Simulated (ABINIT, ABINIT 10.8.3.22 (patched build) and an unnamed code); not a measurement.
**CsH (Fm-3m): one GW calculation in two programs**

At matched settings, how closely do two programs agree for CsH (Fm-3m)?

Program: ABINIT 10.8.3.22 (patched build) and the unnamed code. Level of theory: LDA and many-body steps on it, plane waves. Results are calculated unless marked as measured.

The database entry behind the starting cell differs from later determinations by our own check (0.1 to 0.3 % short, probably kX units), so it need not match the best structure at ambient conditions.

### Step 1. Set-up

The structure is cubic, space group Fm-3m (No. 225). The conventional cell has a = 6.376 Å, b = 6.376 Å, c = 6.376 Å, α = 90.00°, β = 90.00°, γ = 90.00°. Cs has 6 H at 3.19 Å nearest. Nearest to H lie 6 Cs at 3.19 Å. Farther neighbours are not listed.

The cell and positions come from the Crystallography Open Database and are kept as given unless a step says otherwise. Spin-orbit coupling is left out unless a step names it.

### Step 2. Empty states on the mesh, 4×4×4 mesh, 120 bands

This step: ABINIT 10.8.3.22 (patched build); DFT, LDA, plane waves, norm-conserving pseudopotentials.

The sums over transitions need many empty states on a uniform mesh; this step solves for them.

File run.abi:

```
acell 3*1.0 Angstrom
rprim 
  -0.000000000000 3.188000000000 3.188000000000
  3.188000000000 -0.000000000000 3.188000000000
  3.188000000000 3.188000000000 -0.000000000000
ntypat 2
znucl 55 1
natom 2
typat 1 2
xred 
  0.000000000000 0.000000000000 0.000000000000
  0.500000000000 0.500000000000 0.500000000000
pp_dirpath "pseudos"
pseudos "Cs.upf, H.upf"
ecut 31
ngkpt 4 4 4
nshiftk 1
shiftk 0 0 0
kptopt 1
chksymbreak 0
iscf -2
irdden 1
istwfk *1
nband 120
nbdbuf 10
tolwfr 1e-09
nstep 60
prtvol 0
indata_prefix "in"
outdata_prefix "out"
tmpdata_prefix "tmp"
```

Launch:

```console
> abinit run.abi > log
```

Numbers of over 12 decimals in the logs are rounded to 6 here.

Log:

```text
.Version 10.8.3.22 of ABINIT. v10.8.2 released Aug 2026.

 Symmetries : space group Fm -3 m (#225); Bravais cF (face-center cubic)
[... echo of the input left out ...]
== DATASET  1 ==================================================================
-   mpi_nproc: 1, omp_nthreads: -1 (-1 if OMP is not activated)

--- !DatasetInfo
iteration_state: {dtset: 1, }
dimensions: {natom: 2, nkpt: 8, mband: 120, nsppol: 1, nspinor: 1, nspden: 1, mpw: 3647, }
cutoff_energies: {ecut:  31.0, pawecutdg:  -1.0, }
[...]
2.56034    2.56034    2.56034    2.56442    2.56442    2.56442    2.58321    2.58321
   2.58321    2.60111    2.63027    2.63027    2.63515    2.63515    2.63515    2.68165
 prteigrs : prtvol=0 or 1, do not print more k-points.

== END DATASET(S) ==============================================================
================================================================================

 -outvars: echo values of variables after computation  --------
            nband         120
             nkpt           8
          spgroup         225
 [... the other variables as echoed above ...]

 Calculation completed.
```

Run time: 1.7 min. Hardware: 1 MPI rank of Arm Neoverse V1, shared host; peak memory 0.12 GiB.

Numbers from this step:

| Quantity | Value |
| --- | --- |
| gap | 1.956 eV |
| k of the valence top | 0.5, 0, 0 |
| k of the conduction bottom | 0.5, 0, 0 |
| least direct gap | 1.956 eV |
| k points computed | 8 |
| lowest point of the top converged band, above the valence top | 68.0336 eV |

On this mesh the gap is 1.956 eV.

The density comes from a self-consistent run that is not shown.

### Step 3. Screening, 4×4×4 mesh, 47 bands, screening to 114.3 eV

The RPA dielectric matrix is built and inverted for each q.

This step: RPA screening on LDA, plane waves, norm-conserving pseudopotentials.

Edit run.abi of step 2 so:

```diff
@@ -20,10 +20,11 @@
 chksymbreak 0
-iscf -2
-irdden 1
 istwfk *1
-nband 120
-nbdbuf 10
-tolwfr 1e-09
-nstep 60
-prtvol 0
+occopt 1
+irdwfk 1
+optdriver 3
+nband 47
+ecuteps 4.2
+inclvkb 2
+awtr 1
+symchi 1
 indata_prefix "in"
```

Launch:

```console
> abinit run.abi > log
```

Log:

```text
.Version 10.8.3.22 of ABINIT. v10.8.2 released Aug 2026.

 Symmetries : space group Fm -3 m (#225); Bravais cF (face-center cubic)
[... echo of the input left out ...]
== DATASET  1 ==================================================================
-   mpi_nproc: 1, omp_nthreads: -1 (-1 if OMP is not activated)

--- !DatasetInfo
iteration_state: {dtset: 1, }
dimensions: {natom: 2, nkpt: 8, mband: 47, nsppol: 1, nspinor: 1, nspden: 1, mpw: 3647, }
cutoff_energies: {ecut:  31.0, pawecutdg:  -1.0, }
electrons: {nelect:   1.00000000E+01, charge:   0.00000000E+00, occopt:   1.00000000E+00, tsmear:   1.00000000E-02, }

 SCREENING: Calculation of the susceptibility and dielectric matrices

 Based on a program developped by R.W. Godby, V. Olevano, G. Onida, and L. Reining.
 Incorporated in ABINIT by V. Olevano, G.-M. Rignanese, and M. Torrent.
.Using double precision arithmetic ; gwpc =  8

[... cell and pseudopotentials left out ...]
--------------------------------------------------------------------------------

 ==== K-mesh for the wavefunctions ====
 Number of points in the irreducible wedge :     8
[... list of points left out ...]
 Together with 48 symmetry operations and time-reversal symmetry
 yields    64 points in the full Brillouin Zone.

 ==== Q-mesh for the screening function ====
 Number of points in the irreducible wedge :     8
[... list of points left out ...]
 Together with 48 symmetry operations and time-reversal symmetry
 yields    64 points in the full Brillouin Zone.

 setmesh: FFT mesh size selected  =    30x   30x   30
          total number of points  =        27000

 vcoul_init : cutoff-mode = AUXILIARY_FUNCTION
 q-points for optical limit:   1
     1)      0.000010    0.000020    0.000030

- screening: taking advantage of time-reversal symmetry
- Maximum band index for partially occupied states nbvw = 5
- Remaining bands to be divided among processors   nbcw = 42
- Number of bands treated by each node ~42

 Number of electrons calculated from density =   10.0000; Expected =   10.0000
 average of density, n =  0.022867
 r_s =    2.1856
 omega_plasma =   14.5870 [eV]

 calculating chi0 at frequencies [eV] :
  1    0.000000E+00    0.000000E+00
  2    0.000000E+00    1.458696E+01

--------------------------------------------------------------------------------
  q-point number  1        q = ( 0.000000, 0.000000, 0.000000) [r.l.u.]
--------------------------------------------------------------------------------
[... chi0 elements left out ...]
 For q-point:  0.000010 0.000020 0.000030
  dielectric constant =   3.2420
  dielectric constant without local fields =   3.7581

  Average fulfillment of the sum rule on Im[epsilon] for q-point    1 :     70.43  [%]
[... wings left out ...]
  q-point number  2        q = ( 0.250000, 0.000000, 0.000000) [r.l.u.]
--------------------------------------------------------------------------------
[... chi0 elements left out ...]
  Average fulfillment of the sum rule on Im[epsilon] for q-point    2 :     93.65  [%]

 [... 6 further q-points ...]
```

Elapsed: 19 s, on 1 MPI rank; peak memory 0.26 GiB.

This step gave:

```
ε∞ with local fields, on this mesh, along the program's q direction : 3.242
the same without local fields                                       : 3.758
plasma frequency                                                    : 14.59 eV
plane waves in the screening matrix                                 : 169
```

Local fields lower ε∞ by 14 %.

### Step 4. ABINIT, norm-conserving, Godby-Needs plasmon pole

The self-energy is evaluated for the states that the input lists, and the levels follow from it, in one-shot runs by the linearised quasiparticle equation.

This step: G0W0 on LDA, plane waves, norm-conserving pseudopotentials.

Edit run.abi of step 3 so:

```diff
@@ -23,8 +23,17 @@
 irdwfk 1
-optdriver 3
+optdriver 4
 nband 47
+gwcalctyp 0
+ecutsigx 31
+symsigma 1
+nkptgw 2
+kptgw 
+  0.5000000000 0.0000000000 0.0000000000
+  0.0000000000 0.0000000000 0.0000000000
+bdgw 
+  3 8
+  2 8
 ecuteps 4.2
-inclvkb 2
-awtr 1
-symchi 1
+irdscr 1
+ppmodel 1
 indata_prefix "in"
```

Launch:

```console
> abinit run.abi > log
```

Log:

```text
.Version 10.8.3.22 of ABINIT. v10.8.2 released Aug 2026.

 Symmetries : space group Fm -3 m (#225); Bravais cF (face-center cubic)
[... echo of the input left out ...]
== DATASET  1 ==================================================================
-   mpi_nproc: 1, omp_nthreads: -1 (-1 if OMP is not activated)

--- !DatasetInfo
iteration_state: {dtset: 1, }
dimensions: {natom: 2, nkpt: 8, mband: 47, nsppol: 1, nspinor: 1, nspden: 1, mpw: 3647, }
cutoff_energies: {ecut:  31.0, pawecutdg:  -1.0, }
electrons: {nelect:   1.00000000E+01, charge:   0.00000000E+00, occopt:   1.00000000E+00, tsmear:   1.00000000E-02, }

 SIGMA: Calculation of the GW corrections

 Based on a program developped by R.W. Godby, V. Olevano, G. Onida, and L. Reining.
 Incorporated in ABINIT by V. Olevano, G.-M. Rignanese, and M. Torrent.
.Using double precision arithmetic ; gwpc =  8

[... cell and pseudopotentials left out ...]
--------------------------------------------------------------------------------

 ==== K-mesh for the wavefunctions ====
 Number of points in the irreducible wedge :     8
[... list of points left out ...]
 Together with 48 symmetry operations and time-reversal symmetry
 yields    64 points in the full Brillouin Zone.

 ==== Q-mesh for screening function ====
 Number of points in the irreducible wedge :     8
[... list of points left out ...]
 Together with 48 symmetry operations and time-reversal symmetry
 yields    64 points in the full Brillouin Zone.

 vcoul_init : cutoff-mode = AUXILIARY_FUNCTION
 q-points for optical limit:   1
     1)      0.000010    0.000020    0.000030
 setmesh: FFT mesh size selected  =    45x   45x   45
          total number of points  =        91125

 Number of electrons calculated from density =   10.0000; Expected =   10.0000
 average of density, n =  0.022867
 r_s =    2.1856
 omega_plasma =   14.5870 [eV]

 === KS Band Gaps ===
  >>>> For spin  1
   Minimum direct gap =   1.9563 [eV], located at k-point      :   0.5000  0.0000  0.0000
   Fundamental gap    =   1.9563 [eV], Top of valence bands at :   0.5000  0.0000  0.0000
                                       Bottom of conduction at :   0.5000  0.0000  0.0000
 SIGMA fundamental parameters:
 PLASMON POLE MODEL  1
 number of plane-waves for SigmaX                 3647
 number of plane-waves for SigmaC and W            169
 number of plane-waves for wavefunctions          3647
 number of bands                                    47
 number of independent spin polarizations            1
 number of spinorial components                      1
 number of k-points in IBZ                           8
 number of q-points in IBZ                           8
 number of symmetry operations                      48
 number of k-points in BZ                           64
 number of q-points in BZ                           64
 number of frequencies for dSigma/dE                 9
 frequency step for dSigma/dE [eV]                0.25
 number of omega for Sigma on real axis              0
 max omega for Sigma on real axis  [eV]           0.00
 zcut for avoiding poles [eV]                     0.10

 EPSILON^-1 parameters (SCR file):
 dimension of the eps^-1 matrix on file            169
 dimension of the eps^-1 matrix used               169
 number of plane-waves for wavefunctions          3647
 number of bands                                    47
 number of q-points in IBZ                           8
 number of frequencies                               2
 number of real frequencies                          1
 number of imag frequencies                          1

 matrix elements of self-energy operator (all in [eV])

 Perturbative Calculation

--- !SelfEnergy_ee
iteration_state: {dtset: 1, }
kpoint     : [   0.500,    0.000,    0.000, ]
spin       : 1
KS_gap     :    1.956
QP_gap     :    4.019
Delta_QP_KS:    2.063
data: !SigmaeeData |
     Band     E0 <VxcDFT>   SigX SigC(E0)      Z dSigC/dE  Sig(E)    E-E0       E
        3  -6.239 -12.949 -17.428   2.583   0.782  -0.278 -14.432  -1.483  -7.723
        4  -6.239 -12.949 -17.428   2.583   0.782  -0.278 -14.432  -1.483  -7.723
        5   1.748 -10.145 -13.340   1.751   0.776  -0.289 -11.265  -1.121   0.627
        6   3.704  -6.808  -2.820  -2.856   0.833  -0.201  -5.866   0.942   4.646
        7   6.327  -8.086  -3.583  -3.018   0.823  -0.216  -6.865   1.221   7.548
        8   6.327  -8.086  -3.583  -3.018   0.823  -0.216  -6.865   1.221   7.548

--- !SelfEnergy_ee
iteration_state: {dtset: 1, }
kpoint     : [   0.000,    0.000,    0.000, ]
spin       : 1
KS_gap     :    6.878
QP_gap     :    9.324
Delta_QP_KS:    2.446
data: !SigmaeeData |
     Band     E0 <VxcDFT>   SigX SigC(E0)      Z dSigC/dE  Sig(E)    E-E0       E
[...]
6   6.764  -8.085  -3.323  -3.207   0.818  -0.223  -6.814   1.271   8.036
        7   6.764  -8.085  -3.323  -3.207   0.818  -0.223  -6.814   1.271   8.036
        8   6.764  -8.085  -3.323  -3.207   0.818  -0.223  -6.814   1.271   8.036

== END DATASET(S) ==============================================================
================================================================================

 -outvars: echo values of variables after computation  --------
           etotal      0.0000000000E+00
            nband          47
             nkpt           8
          spgroup         225
 [... the other variables as echoed above ...]

 Calculation completed.
```

Elapsed: 13 s, on 1 MPI rank; peak memory 0.28 GiB.

Numbers from this step:

- G0W0 gap on the points computed: 4.019 eV
- starting gap on the mesh: 1.956 eV
- k of the valence top: 0.5, 0, 0
- k of the conduction bottom: 0.5, 0, 0
- Z at the valence top: 0.776
- Z at the conduction bottom: 0.833
- least direct G0W0 gap on the computed points: 4.019 eV

The gap on the mesh goes from 1.96 eV to 4.02 eV, a correction of +2.06 eV.

### Step 5. Screening, 4×4×4 mesh, 47 bands, screening to 114.3 eV

This step: RPA screening on LDA, plane waves, norm-conserving pseudopotentials.

Edit run.abi of step 4 so:

```diff
@@ -23,17 +23,14 @@
 irdwfk 1
-optdriver 4
+optdriver 3
 nband 47
-gwcalctyp 0
-ecutsigx 31
-symsigma 1
-nkptgw 2
-kptgw 
-  0.5000000000 0.0000000000 0.0000000000
-  0.0000000000 0.0000000000 0.0000000000
-bdgw 
-  3 8
-  2 8
 ecuteps 4.2
-irdscr 1
-ppmodel 1
+inclvkb 2
+awtr 1
+symchi 1
+gwcalctyp 2
+nfreqre 16
+freqremax 40 eV
+nfreqim 8
+spmeth 1
+nomegasf 120
 indata_prefix "in"
```

Launch:

```console
> abinit run.abi > log
```

Log:

```text
.Version 10.8.3.22 of ABINIT. v10.8.2 released Aug 2026.

 Symmetries : space group Fm -3 m (#225); Bravais cF (face-center cubic)
[... echo of the input left out ...]
== DATASET  1 ==================================================================
-   mpi_nproc: 1, omp_nthreads: -1 (-1 if OMP is not activated)

--- !DatasetInfo
iteration_state: {dtset: 1, }
dimensions: {natom: 2, nkpt: 8, mband: 47, nsppol: 1, nspinor: 1, nspden: 1, mpw: 3647, }
cutoff_energies: {ecut:  31.0, pawecutdg:  -1.0, }
electrons: {nelect:   1.00000000E+01, charge:   0.00000000E+00, occopt:   1.00000000E+00, tsmear:   1.00000000E-02, }

 SCREENING: Calculation of the susceptibility and dielectric matrices

 Based on a program developped by R.W. Godby, V. Olevano, G. Onida, and L. Reining.
 Incorporated in ABINIT by V. Olevano, G.-M. Rignanese, and M. Torrent.
.Using double precision arithmetic ; gwpc =  8

[... cell and pseudopotentials left out ...]
--------------------------------------------------------------------------------

 ==== K-mesh for the wavefunctions ====
 Number of points in the irreducible wedge :     8
[... list of points left out ...]
 Together with 48 symmetry operations and time-reversal symmetry
 yields    64 points in the full Brillouin Zone.

 ==== Q-mesh for the screening function ====
 Number of points in the irreducible wedge :     8
[... list of points left out ...]
 Together with 48 symmetry operations and time-reversal symmetry
 yields    64 points in the full Brillouin Zone.

 setmesh: FFT mesh size selected  =    30x   30x   30
          total number of points  =        27000

 vcoul_init : cutoff-mode = AUXILIARY_FUNCTION
 q-points for optical limit:   1
     1)      0.000010    0.000020    0.000030

- screening: taking advantage of time-reversal symmetry
- Maximum band index for partially occupied states nbvw = 5
- Remaining bands to be divided among processors   nbcw = 42
- Number of bands treated by each node ~42

 Number of electrons calculated from density =   10.0000; Expected =   10.0000
 average of density, n =  0.022867
 r_s =    2.1856
 omega_plasma =   14.5870 [eV]

 calculating chi0 at frequencies [eV] :
  1    0.000000E+00    0.000000E+00
  2    2.666667E+00    0.000000E+00
  3    5.333333E+00    0.000000E+00
[...]
23    0.000000E+00    3.715045E+01
 24    0.000000E+00    5.230824E+01

--------------------------------------------------------------------------------
  q-point number  1        q = ( 0.000000, 0.000000, 0.000000) [r.l.u.]
--------------------------------------------------------------------------------
[... chi0 elements left out ...]
  [... further frequencies ...]

 No. of calculated frequencies >  15, stop printing
 For q-point:  0.000010 0.000020 0.000030
  dielectric constant =   3.2495
  dielectric constant without local fields =   3.7674

  Average fulfillment of the sum rule on Im[epsilon] for q-point    1 :     70.43  [%]
[... wings left out ...]
  q-point number  2        q = ( 0.250000, 0.000000, 0.000000) [r.l.u.]
--------------------------------------------------------------------------------
[... chi0 elements left out ...]
  [... further frequencies ...]

 No. of calculated frequencies >  15, stop printing
  Average fulfillment of the sum rule on Im[epsilon] for q-point    2 :     93.65  [%]

 [... 6 further q-points ...]
```

Elapsed: 29 s, on 1 MPI rank; peak memory 0.32 GiB.

Numbers from this step:

```yaml
eps_infinity_with_local_fields_on_this_mesh_along_the_program_s_q_direction: 3.249
the_same_without_local_fields: 3.767
plasma_frequency: 14.59 eV
plane_waves_in_the_screening_matrix: 169
```

[end of part 1 of 2]

[Paths, hosts, dates, memory and timing lines, banners, echoed tables and standing remarks are left out of the program output.]

[Logs are printed without paths, hosts, clocks, repeated set-up lines and the standing remarks that a program may print on its own settings, such as how far it seeks lower states.]

[Runs of the session that timed out or met a known fault of the program may be left out.]

[Hosts, paths, dates, database ids (printed as entryN), source tags and the programs' standing remarks are cut or masked in the printed files.]

[G0W0 gaps are taken among the corrected bands and points alone; a level outside them can change the order at an edge.]

[Where the unnamed code stands beside ABINIT at settings called matched, ABINIT's density can come from a denser mesh and the files from another edition; pairs whose starting gaps differed by over 0.03 eV were left out, so agreement reads better than it is.]
